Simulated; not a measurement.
# The gap of AlPO4 (I-4): a ladder of methods and an error budget

Wanted: the gap of AlPO4 (I-4) by functionals, hybrids and G0W0, carried to the basis limit, with what remains uncertain.

Program: an electronic-structure code. Level of theory: density functionals, hybrids, G0W0, plane waves, PAW. Results are calculated unless marked as measured.

## Step 1: The structure

It takes space group I-4 (No. 82, tetragonal). The conventional cell has a = 5.021 Å, b = 5.021 Å, c = 7.378 Å, α = 90.00°, β = 90.00°, γ = 90.00°. Al has 4 O at 1.73 Å nearest. Nearest to P lie 4 O at 1.52 Å. O has 1 P at 1.52 Å and 1 Al at 1.73 Å nearest. Farther neighbours and most contacts between anions are not listed.

Structure file:

```cif
data_structure
_symmetry_space_group_name_H-M 'I-4'
_symmetry_Int_Tables_number 82
_cell_length_a 5.0207
_cell_length_b 5.0207
_cell_length_c 7.3782
_cell_angle_alpha 90.000
_cell_angle_beta 90.000
_cell_angle_gamma 90.000
_cell_volume 185.99
loop_
_atom_site_label
_atom_site_type_symbol
_atom_site_symmetry_multiplicity
_atom_site_Wyckoff_symbol
_atom_site_fract_x
_atom_site_fract_y
_atom_site_fract_z
_atom_site_occupancy
Al1 Al 2 a 0.00000 0.00000 0.00000 1
P1 P 2 c 0.00000 0.50000 0.25000 1
O1 O 8 g 0.23053 0.59440 0.36758 1
```

The cell and positions are those that the Materials Project relaxed with its own functionals (PBE, PBE+U or r2SCAN), kept fixed.

## Step 2: LDA bands

The cheap functional maps the bands first; the places of the edges decide which points the dearer methods must see.

This step: DFT, LDA, plane waves, PAW; PAW set soft_1.

Contents of input.yaml:

```yaml
crystal:
  lattice:
    - [-2.5103561541, 2.5103561541, 3.6890807833]
    - [2.5103561541, -2.5103561541, 3.6890807833]
    - [2.5103561541, 2.5103561541, -3.6890807833]
  atoms:
    - { symbol: Al, position: [0.0, 0.0, 0.0] }
    - { symbol: P, position: [0.75, 0.25, 0.5] }
    - { symbol: O, position: [0.96197863, 0.59811174, 0.82492434] }
    - { symbol: O, position: [0.86294571, 0.03802137, 0.63613311] }
    - { symbol: O, position: [0.7731874, 0.13705429, 0.17507566] }
    - { symbol: O, position: [0.40188826, 0.2268126, 0.36386689] }
kpoints:
  mp_grid: { grid: [6, 6, 6] }
  band_path:
    path:
      - [[0.0, 0.0, 0.0], [0.0, 0.0, 0.5], [0.25, 0.25, 0.25], [0.0, 0.5, 0.0], [0.0, 0.0, 0.0], [0.5, 0.5, -0.5], [0.36576422, 0.63423578, -0.36576422]]
      - [[-0.36576422, 0.36576422, 0.36576422], [0.0, 0.0, 0.0]]
      - [[0.0, 0.0, 0.5], [-0.23152845, 0.23152845, 0.5]]
      - [[0.5, 0.5, -0.23152845], [0.5, 0.5, -0.5]]
    npoints: 10
hamiltonian:
  xc: lda
  pseudopotentials: { kind: paw, paw: { folder: soft_1 }, xc_functional: pbe }
scf:
  occupations: { method: fermi_dirac, width: 0.02 }
  n_extra_bands: 6
output:
  eigenvalues: true
  write_density: true
  write_potential: true
  elf: true
  volumetric_format: npy
```

Started as:

```console
> dft run input.yaml --threads 2 --pin off --max-ram 73728MiB --backend cuda --events-out ev --progress --plain --runs-dir out --devices 1 --max-vram 13GiB
```

Numbers of over 12 decimals in the logs are rounded to 6 here.

Log:

```text
scf.n_extra_bands = 6 over 16 filled bands (N_el = 32.0): the run solves 22 bands
GPUs: using 1 of 1 available (devices: 1).
Engine: dft, x86_64-unknown-linux-gnu
Pseudopotentials: kind: paw
Pseudopotential: Al, paw, valence charge 3, recommended cutoff 420 eV (normal), soft_1/Al.paw
Pseudopotential: P, paw, valence charge 5, recommended cutoff 420 eV (normal), soft_1/P.paw
Pseudopotential: O, paw, valence charge 6, recommended cutoff 420 eV (normal), soft_1/O.paw
Functional definition: SPW92
  exchange = slater_x
  correlation = pw_c
device memory: the entry about to start is reckoned to put 2.0 GiB on a device that reports 74.8 GiB free (of which the cap on the GPU budget leaves the run 13.0 GiB)
GPU FFT provider: cuFFT
GPU libraries: cuBLAS 13.8.2, cuFFT 12.4.0, cuSOLVER 12.3.4
Crystal: 6 atoms, lattice volume = 92.993 Å³
Basis set: ecut = 420 eV, 1849 PW (Γ)
Bands: 22, of which v1, the nominal top of the filled ones, is band 16 counted from 1 (15 counted from 0)
Symmetry: 4 space group operations
Space group: I-4 (ITA 82), of the structure as read, at distance tolerance 4.5e-5 Å
k-points: 36 of 216 (time reversal used)
Non-local potential: Al, projectors of the file, l = 0: 2, l = 1: 2, l = 2: 1
Non-local potential: P, projectors of the file, l = 0: 2, l = 1: 2, l = 2: 1
Non-local potential: O, projectors of the file, l = 0: 2, l = 1: 2, l = 2: 1
PAW form: soft (Blöchl's): semilocal exchange-correlation on the pseudo side does not see the compensation charge
PAW frozen core: Al, regenerated for the run's functional, and the local potential with it (the file was generated under x = pbe(κ = 0.804, μ = 0.219515), c = pbe(β = 0.066725))
PAW frozen core: P, regenerated for the run's functional, and the local potential with it (the file was generated under x = pbe(κ = 0.804, μ = 0.219515), c = pbe(β = 0.066725))
PAW frozen core: O, regenerated for the run's functional, and the local potential with it (the file was generated under x = pbe(κ = 0.804, μ = 0.219515), c = pbe(β = 0.066725))
PAW one-centre angular grid: Al, 110 points (default); XC on 64 Gauss nodes
PAW one-centre angular grid: P, 110 points (default); XC on 64 Gauss nodes
PAW one-centre angular grid: O, 110 points (default); XC on 64 Gauss nodes
Initial density: superposition of atomic densities (chi_scale 0.1, normalization cell, long waves kept (reshape's long-wave potential 0.00 eV rms))
Initial wavefunctions: pseudopotential atomic-orbital guess
GPU buffer pool allocated for 46656 grid points (all kernels)
GPU transforms: local potential and band sums: pruned to the plane-wave sphere, on 36×36×36
Functional: x = slater, c = lda
SCF iter   1: F=—  HF=-3469.263891 eV  |F-HF|=—  |Δ(HF+E_count)|=         —  Δρ=1.15e-1  dr2=1.09e1  ethr=3.10e-3  ⟨swp⟩=7.5  Hψ=4922  notcnv=0
preconditioner: auto → none  [insulator: Δε(μ)=7.302 eV  Ē_g=17.793 eV  σ=0.020 eV  W_gap=1.00  n_scr=14 (ndim 8)  ℏωp=21.8 eV  f_vac=0.165  D(μ)=0.00/eV (n_scr^D=0)  ε∞_Penn≈2.5]
SCF iter   2: F=—  HF=-3466.378850 eV  |F-HF|=—  |Δ(HF+E_count)|=    2.89e0  Δρ=6.09e-2  dr2=1.57e0  ethr=3.10e-3  ⟨swp⟩=4.2  Hψ=2325  notcnv=0  defer=54
SCF iter   3: F=—  HF=-3465.913920 eV  |F-HF|=—  |Δ(HF+E_count)|=   4.65e-1  Δρ=1.77e-2  dr2=1.25e-1  ethr=3.10e-3  ⟨swp⟩=2.7  Hψ=1495  notcnv=0  defer=54
SCF iter   4: F=—  HF=-3465.889598 eV  |F-HF|=—  |Δ(HF+E_count)|=   2.43e-2  Δρ=1.77e-3  dr2=3.68e-3  ethr=3.92e-4  ⟨swp⟩=2.7  Hψ=1587  notcnv=0  defer=54
SCF iter   5: F=—  HF=-3465.888810 eV  |F-HF|=—  |Δ(HF+E_count)|=   7.88e-4  Δρ=3.97e-4  dr2=9.18e-5  ethr=1.15e-5  ⟨swp⟩=3.4  Hψ=1719  notcnv=0  defer=54
SCF iter   6: F=—  HF=-3465.888892 eV  |F-HF|=—  |Δ(HF+E_count)|=   8.27e-5  Δρ=9.35e-5  dr2=3.25e-6  ethr=2.87e-7  ⟨swp⟩=2.7  Hψ=1473  notcnv=0  defer=54
SCF iter   7: F=-3465.888894 eV  HF=-3465.888894 eV  |F-HF|=2.42e-8  |Δ(HF+E_count)|=   1.35e-6  Δρ=1.66e-5  dr2=8.52e-8  ethr=3.13e-10  ⟨swp⟩=11.5  Hψ=4383  notcnv=0
SCF 1 converged in 7 iterations: F = -3465.888894 eV  dr2 = 8.52e-8
[...]
device memory: the entry about to start is reckoned to put 1.9 GiB on a device that reports 73.0 GiB free (of which the cap on the GPU budget leaves the run 13.0 GiB)
NSCF: frozen V_eff on 94 k-points, pencils in batches of 32, up to order 100
SCF converged after 7 iterations
Free energy (F): -3465.888894 eV
Harris-Foulkes:  -3465.888894 eV  (|F-HF|=2.42e-8)
Internal energy: -3465.888894 eV  (E = F + TS)
E sigma→0 (E₀):  -3465.888894 eV
Fermi energy:    2.972441 eV
--- Per-component energies (eV) ---
  E_band       = -213.690052
  E_kinetic    = 785.367922
  E_local      = -2463.973577  (includes V_loc(G=0)·N_el)
  E_nonlocal   = 260.302678
  E_hartree    = 927.810322
  E_xc         = -393.321029
  E_vxc        = -455.595051  (∫ρ·V_xc dr)
  E_paw        = -1585.957169  (= ΣΔE_a)
  E_vpaw       = -195.403949  (= ΣTr[D̂ρ^β])
  E_aug_tail   = 0.003257  (compensation charges beyond the density's cutoff)
  E_ewald      = -996.682051
  E_core_change = 0.560754  (= ΣΔE_core)
  E_smearing   = -0.000000  (= −TS)
  E_closure    = -0.000000  (closes the sum)
  Σ components = -3465.888894   (vs F -3465.888894, Δ=0.00e0)
--- Band table (eV; the first three rows and the last of 36) ---
  k-point 0: bands = [... 12 lower, -1.5761, -0.4259, 0.1419, 0.1419, 5.7755, 8.7757, 10.3606, 10.3606, ... 2 higher]
  k-point 1: bands = [... 12 lower, -1.6399, -0.3932, 0.0606, 0.0851, 6.3165, 9.0692, 9.7161, 10.2144, ... 2 higher]
  k-point 2: bands = [... 12 lower, -1.5870, -0.3740, -0.1004, -0.0463, 7.5790, 9.3266, 9.6447, 10.1415, ... 2 higher]
  k-point 35: bands = [... 12 lower, -1.9527, -0.7282, -0.1292, -0.1292, 8.4412, 8.9465, 10.1059, 10.1059, ... 2 higher]
```

It took 10 s on 1 × NVIDIA H100 80GB HBM3 (shared by 6 runs) with 2 threads of AMD EPYC 7R13 (Zen 3), shared host; peak memory 0.9 GiB.

The column dr2 measures how far the density is from self-consistency, as an energy; F and HF (Harris–Foulkes) agree once it is small.

Numbers from this step:

- filled bands: 16
- gap: 5.634 eV
- valence top at: Γ
- conduction bottom at: Γ
- least direct gap: 5.634 eV

The gap is direct, at Γ.

Electronic bands along the path, in eV, zero at the top of the highest nominally filled band:

```csv
point,band 13,band 14,band 15,band 16,band 17,band 18,band 19,band 20
Γ,-1.72,-0.57,0.00,0.00,5.63,8.63,10.22,10.22
halfway,-1.79,-0.52,-0.16,-0.12,6.76,9.15,9.42,9.97
X,-1.58,-0.55,-0.30,-0.28,8.43,9.02,9.83,9.88
halfway,-1.58,-0.57,-0.32,-0.32,8.53,9.08,9.52,9.73
P,-1.57,-0.59,-0.37,-0.34,8.72,9.16,9.18,9.55
halfway,-1.66,-0.67,-0.40,-0.16,8.32,8.58,9.41,9.81
N,-1.73,-0.63,-0.37,-0.12,7.89,8.43,9.51,9.90
halfway,-1.73,-0.58,-0.16,-0.08,6.46,8.98,9.55,10.14
Γ,-1.72,-0.57,0.00,0.00,5.63,8.63,10.22,10.22
halfway,-1.95,-0.66,-0.16,-0.16,6.68,8.86,10.04,10.04
M,-2.09,-0.87,-0.27,-0.27,8.30,8.80,9.96,9.96
halfway,-1.93,-0.85,-0.33,-0.26,8.40,8.88,9.67,9.94
S,-1.70,-0.78,-0.46,-0.23,8.67,8.97,9.13,9.87
jump to S0,-1.70,-0.78,-0.46,-0.23,8.67,8.97,9.13,9.87
halfway,-1.69,-0.55,-0.28,-0.09,6.81,9.24,9.37,10.12
Γ,-1.72,-0.57,0.00,0.00,5.63,8.63,10.22,10.22
jump to X,-1.58,-0.55,-0.30,-0.28,8.43,9.02,9.83,9.88
halfway,-1.58,-0.55,-0.38,-0.29,8.56,9.08,9.60,10.02
R,-1.62,-0.67,-0.41,-0.33,8.84,9.15,9.36,9.48
jump to G,-1.62,-0.67,-0.41,-0.33,8.84,9.15,9.36,9.48
halfway,-1.83,-0.83,-0.32,-0.30,8.50,8.96,9.62,9.75
M,-2.09,-0.87,-0.27,-0.27,8.30,8.80,9.96,9.96
```

ELF in the ac plane of the conventional cell at fractional y = 0.000, with atoms of Al and P within 0.2 Å of it. It is the smooth field of the valence electrons, not physical close to the nuclei.

Values, 20 rows by 14 columns, each cell a mean:
```
0.04 0.24 0.64 0.76 0.73 0.54 0.19 0.10 0.38 0.66 0.75 0.73 0.44 0.06
0.10 0.54 0.82 0.82 0.79 0.70 0.35 0.21 0.55 0.75 0.80 0.83 0.74 0.26
0.17 0.61 0.81 0.78 0.76 0.77 0.51 0.35 0.69 0.78 0.76 0.81 0.76 0.35
0.12 0.48 0.73 0.76 0.77 0.76 0.40 0.20 0.66 0.79 0.76 0.76 0.64 0.26
0.06 0.27 0.50 0.57 0.61 0.49 0.10 0.02 0.29 0.61 0.60 0.55 0.41 0.13
0.02 0.09 0.17 0.21 0.30 0.28 0.08 0.04 0.15 0.29 0.24 0.18 0.12 0.04
0.01 0.02 0.04 0.09 0.22 0.34 0.29 0.26 0.33 0.28 0.14 0.06 0.03 0.01
0.00 0.01 0.04 0.10 0.21 0.29 0.27 0.26 0.29 0.26 0.15 0.06 0.02 0.00
0.00 0.01 0.03 0.09 0.16 0.17 0.13 0.12 0.16 0.17 0.13 0.06 0.01 0.00
0.00 0.00 0.01 0.04 0.07 0.07 0.05 0.05 0.07 0.08 0.06 0.02 0.01 0.00
0.00 0.00 0.00 0.01 0.02 0.02 0.02 0.02 0.02 0.02 0.01 0.01 0.00 0.00
0.00 0.00 0.00 0.00 0.00 0.00 0.01 0.01 0.01 0.00 0.00 0.00 0.00 0.00
0.00 0.00 0.00 0.00 0.00 0.00 0.00 0.00 0.00 0.00 0.00 0.00 0.00 0.00
0.01 0.01 0.01 0.00 0.00 0.00 0.00 0.00 0.00 0.00 0.00 0.01 0.01 0.01
0.02 0.03 0.03 0.02 0.01 0.00 0.00 0.00 0.00 0.00 0.01 0.02 0.03 0.02
0.06 0.07 0.08 0.05 0.02 0.01 0.00 0.00 0.00 0.01 0.04 0.07 0.07 0.06
0.09 0.12 0.12 0.08 0.03 0.01 0.00 0.00 0.00 0.02 0.06 0.11 0.12 0.10
0.08 0.12 0.11 0.07 0.03 0.01 0.00 0.00 0.01 0.02 0.05 0.10 0.13 0.10
0.02 0.04 0.07 0.09 0.09 0.06 0.02 0.01 0.05 0.09 0.09 0.09 0.06 0.03
0.08 0.03 0.22 0.39 0.40 0.27 0.07 0.04 0.18 0.36 0.41 0.32 0.10 0.03
```
Columns run along a (5.0 Å), rows up along c (7.4 Å), edges of the conventional cell, whose origin can differ from the input's. Atoms in or near the plane, at fractional coordinates: Al at (0.00, 0.00), P at (0.50, 0.75).

Electrostatic potential energy in the ac plane of the conventional cell at fractional y = 0.000, with atoms of Al and P within 0.2 Å of it. With pseudopotentials it is smooth inside the atoms' cores, unlike the true potential.

Ten even steps from '0' (-41 eV) to '9' (8 eV), each cell a mean:
```
96688999998758
55644788864565
77622555631477
99854300144699
99986100048999
99997200058999
99998521379999
99999877889999
99999999999999
99999999999999
99999999999999
99999999999999
99999999999999
99999999999999
99999999999999
99999999999999
88999999999998
66899999999876
75689999999756
97689999998759
```
Columns run along a (5.0 Å; values clipped at the 3rd and 97th percentile), rows up along c (7.4 Å), edges of the conventional cell, whose origin can differ from the input's. Atoms in or near the plane, at fractional coordinates: Al at (0.00, 0.00), P at (0.50, 0.75).

## Step 3: HSE06

The screened hybrid is the usual rung above semilocal functionals: a quarter of exact exchange, cut off beyond a few ångström.

This step: DFT, HSE06, plane waves, PAW; PAW set soft_1.

Contents of input.yaml:

```yaml
crystal:
  lattice:
    - [-2.5103561541, 2.5103561541, 3.6890807833]
    - [2.5103561541, -2.5103561541, 3.6890807833]
    - [2.5103561541, 2.5103561541, -3.6890807833]
  atoms:
    - { symbol: Al, position: [0.0, 0.0, 0.0] }
    - { symbol: P, position: [0.75, 0.25, 0.5] }
    - { symbol: O, position: [0.96197863, 0.59811174, 0.82492434] }
    - { symbol: O, position: [0.86294571, 0.03802137, 0.63613311] }
    - { symbol: O, position: [0.7731874, 0.13705429, 0.17507566] }
    - { symbol: O, position: [0.40188826, 0.2268126, 0.36386689] }
kpoints:
  mp_grid: { grid: [4, 4, 4] }
  band_path:
    path:
      - [0.0, 0.0, 0.0]
      - [0.0, 0.0, 0.5]
      - [0.25, 0.25, 0.25]
      - [0.0, 0.5, 0.0]
      - [0.5, 0.5, -0.5]
      - [0.36576422, 0.63423578, -0.36576422]
      - [-0.36576422, 0.36576422, 0.36576422]
      - [-0.23152845, 0.23152845, 0.5]
    npoints: 1
hamiltonian:
  xc: hse06
  pseudopotentials: { kind: paw, paw: { folder: soft_1 } }
scf:
  occupations: { method: fixed }
  n_extra_bands: 6
output:
  eigenvalues: true
```

Log:

```text
[...]
GPUs: using 1 of 1 available (devices: 1).
[...]
davidson cushion auto → on  (no smearing: the cushion is to keep the highest requested band from converging to the state above it; pin scf.eigensolver.cushion to override)
[...]
GPU FFT provider: cuFFT
GPU libraries: cuBLAS 13.8.2, cuFFT 12.4.0, cuSOLVER 12.3.4
Crystal: 6 atoms, lattice volume = 92.993 Å³
Basis set: ecut = 420 eV, 1849 PW (Γ)
[...]
Fermi energy:    -0.858630 eV
[...]
--- Band table (eV; the first three rows and the last of 14) ---
  k-point 0: bands = [... 12 lower, -2.5992, -1.4632, -0.8586, -0.8586, 6.7668, 9.9975, 11.7191, 11.7191, ... 2 higher]
  k-point 1: bands = [... 12 lower, -2.6939, -1.4023, -1.0297, -0.9816, 7.9229, 10.5565, 10.8445, 11.3601, ... 2 higher]
  k-point 2: bands = [... 12 lower, -2.5211, -1.4330, -1.1647, -1.1545, 9.6447, 10.3244, 11.2428, 11.3327, ... 2 higher]
  k-point 13: bands = [... 12 lower, -3.0600, -1.7760, -1.1365, -1.1365, 9.5210, 10.0785, 11.3524, 11.3524, ... 2 higher]
[key lines of the parts left out:]
Free energy (F): -3569.434480 eV
```

It took 17 s on 1 × NVIDIA H100 80GB HBM3 (shared by 6 runs) with 2 threads; peak memory 1.2 GiB.

Numbers from this step:

```
gap                  : 7.625 eV
valence top at       : Γ
conduction bottom at : Γ
least direct gap     : 7.625 eV
```

The gap stands +1.99 eV against LDA.

## Step 4: PBE0

PBE0 keeps its quarter of exact exchange at all distances, which suits crystals with ε∞ near 4 best.

This step: DFT, PBE0, plane waves, PAW; PAW set soft_1.

input.yaml: that of step 3 with these lines changed.

```diff
@@ -26,3 +26,3 @@
 hamiltonian:
-  xc: hse06
+  xc: pbe0
   pseudopotentials: { kind: paw, paw: { folder: soft_1 } }
```

Log:

```text
[...]
GPUs: using 1 of 1 available (devices: 1).
[...]
GPU FFT provider: cuFFT
GPU libraries: cuBLAS 13.8.2, cuFFT 12.4.0, cuSOLVER 12.3.4
Crystal: 6 atoms, lattice volume = 92.993 Å³
Basis set: ecut = 420 eV, 1849 PW (Γ)
Bands: 22, of which v1, the nominal top of the filled ones, is band 16 counted from 1 (15 counted from 0)
Symmetry: 4 space group operations
[...]
k-points: 14 of 64 (time reversal used)
[...]
Fermi energy:    -1.265821 eV
[...]
--- Band table (eV; the first three rows and the last of 14) ---
  k-point 0: bands = [... 12 lower, -3.0075, -1.8736, -1.2658, -1.2658, 7.1293, 10.3748, 12.1048, 12.1048, ... 2 higher]
  k-point 1: bands = [... 12 lower, -3.1055, -1.8115, -1.4377, -1.3891, 8.2917, 10.9354, 11.2233, 11.7397, ... 2 higher]
  k-point 2: bands = [... 12 lower, -2.9334, -1.8437, -1.5725, -1.5616, 10.0150, 10.7017, 11.6241, 11.7129, ... 2 higher]
  k-point 13: bands = [... 12 lower, -3.4755, -2.1879, -1.5445, -1.5445, 9.8923, 10.4554, 11.7362, 11.7362, ... 2 higher]
[key lines of the parts left out:]
Free energy (F): -3570.132084 eV
```

It took 18 s on 1 × NVIDIA H100 80GB HBM3 (shared by 6 runs) with 2 threads; peak memory 1.2 GiB; 23 s of CPU time.

This step gave:

| Item | Value |
| --- | --- |
| gap | 8.395 eV |
| valence top at | Γ |
| conduction bottom at | Γ |
| least direct gap | 8.395 eV |

The gap stands +2.76 eV against LDA.

(Continued in part 2 of 3.)

[Paths, hosts, dates, memory and timing lines, banners, echoed tables and standing remarks are left out of the program output.]

[Logs are printed without paths, hosts, clocks, repeated set-up lines and the standing remarks that a program may print on its own settings, such as how far it seeks lower states.]

[Runs of the session that timed out or met a known fault of the program may be left out.]

[Cells called generated may have been cut or substituted from an entry of the Crystallography Open Database or the Materials Project.]

[Hosts, paths, dates, database ids (printed as entryN), source tags and the programs' standing remarks are cut or masked in the printed files.]
